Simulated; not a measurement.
## GaSb (F-43m): free strain along [010] against strain, fitted and tested on a withheld row

The database entry behind the starting cell differs from later determinations by our own check (about 0.4 % long), so it need not match the best structure at ambient conditions.

System: GaSb (F-43m), 1 Ga and 1 Sb in the cell. From the study “GaSb (F-43m): modes against uniaxial strain along [001]”.

Method: DFT PBEsol, scalar-relativistic, plane waves, PAW; PAW set soft_1. Settings shared by all rows: cutoff 420 eV, 12×12×12 k-mesh, Gaussian occupations. Spin-orbit coupling is left out, which can matter for the heavy elements here. The PAW files were made for PBE; the program adapts parts of them to the functional of the run, but their partial waves stay those of PBE, an approximation that was not tested in this session. Only the zone centre was solved, so an instability at another wavevector cannot show here. The k mesh is shifted off Γ, so the gap on the mesh misses a band edge that lies there. The shift also lowers the symmetry that the program can use, which splits degenerate modes slightly; labels are left out.

Stress is positive in compression; energies are extrapolated to zero smearing, and E0 is that at rest; the edges not held and the atoms are relaxed in each cell; all runs use 12×12×12 k points and Gaussian smearing of 0.015 eV.

Results; the value marked ? is withheld:

```tsv
strain (%)	free strain along [010] (%)
-4	1.350
-3	0.994
-2	0.651
-1	?
0	0.000
1	-0.306
2	-0.600
3	-0.882
4	-1.153
```

Choose a law, fit it, and give the withheld free strain along [010] (strain = -1 %).

**Law.** A free edge answers a strain in proportion at first, so a cubic holds the ratio and its change. In symbols, y = c0 + c1 x + c2 x² + c3 x³, both in %, with free strain along [010] in %.

**Fit.** Least squares on 8 rows gives c0 = 6.1294e-4, c1 = -0.3126, c2 = 0.0061308 and c3 = -1.5770e-5.

```tsv
strain (%)	computed	fit	computed − fit
-4	1.350	1.3501	-0.0001
-3	0.994	0.9940	0.0000
-2	0.651	0.6505	0.0005
0	0.000	0.0006	-0.0006
1	-0.306	-0.3059	-0.0001
2	-0.600	-0.6002	0.0002
3	-0.882	-0.8824	0.0004
4	-1.153	-1.1527	-0.0003
```

At zero strain the ratio is −c1 = 0.313, the Poisson ratio for this pair of directions.

**Prediction.** At strain = -1 % the law predicts 0.3194 %. The computed value is 0.320 %, within one unit of its last digit of the prediction. The row lies between fitted rows, so this is an interpolation. The miss is of the size of the rounding of the printed values.

Wall times in the study that this comes from, which may hold more runs than are used here (PBEsol, GaSb, 2 atoms, k-mesh 12×12×12, cutoff 420 eV), all on 4 threads of Intel Xeon at 2.60GHz (Ice Lake), shared host:

| run | runs | wall time |
| --- | --- | --- |
| cell relaxation | 10 | 8 to 35 s each |
| DFPT phonons | 9 | 30 to 81 s each |

[Logs are printed without paths, hosts, clocks, repeated set-up lines and the standing remarks that a program may print on its own settings, such as how far it seeks lower states.]

[Hosts, paths, dates, database ids (printed as entryN), source tags and the programs' standing remarks are cut or masked in the printed files.]
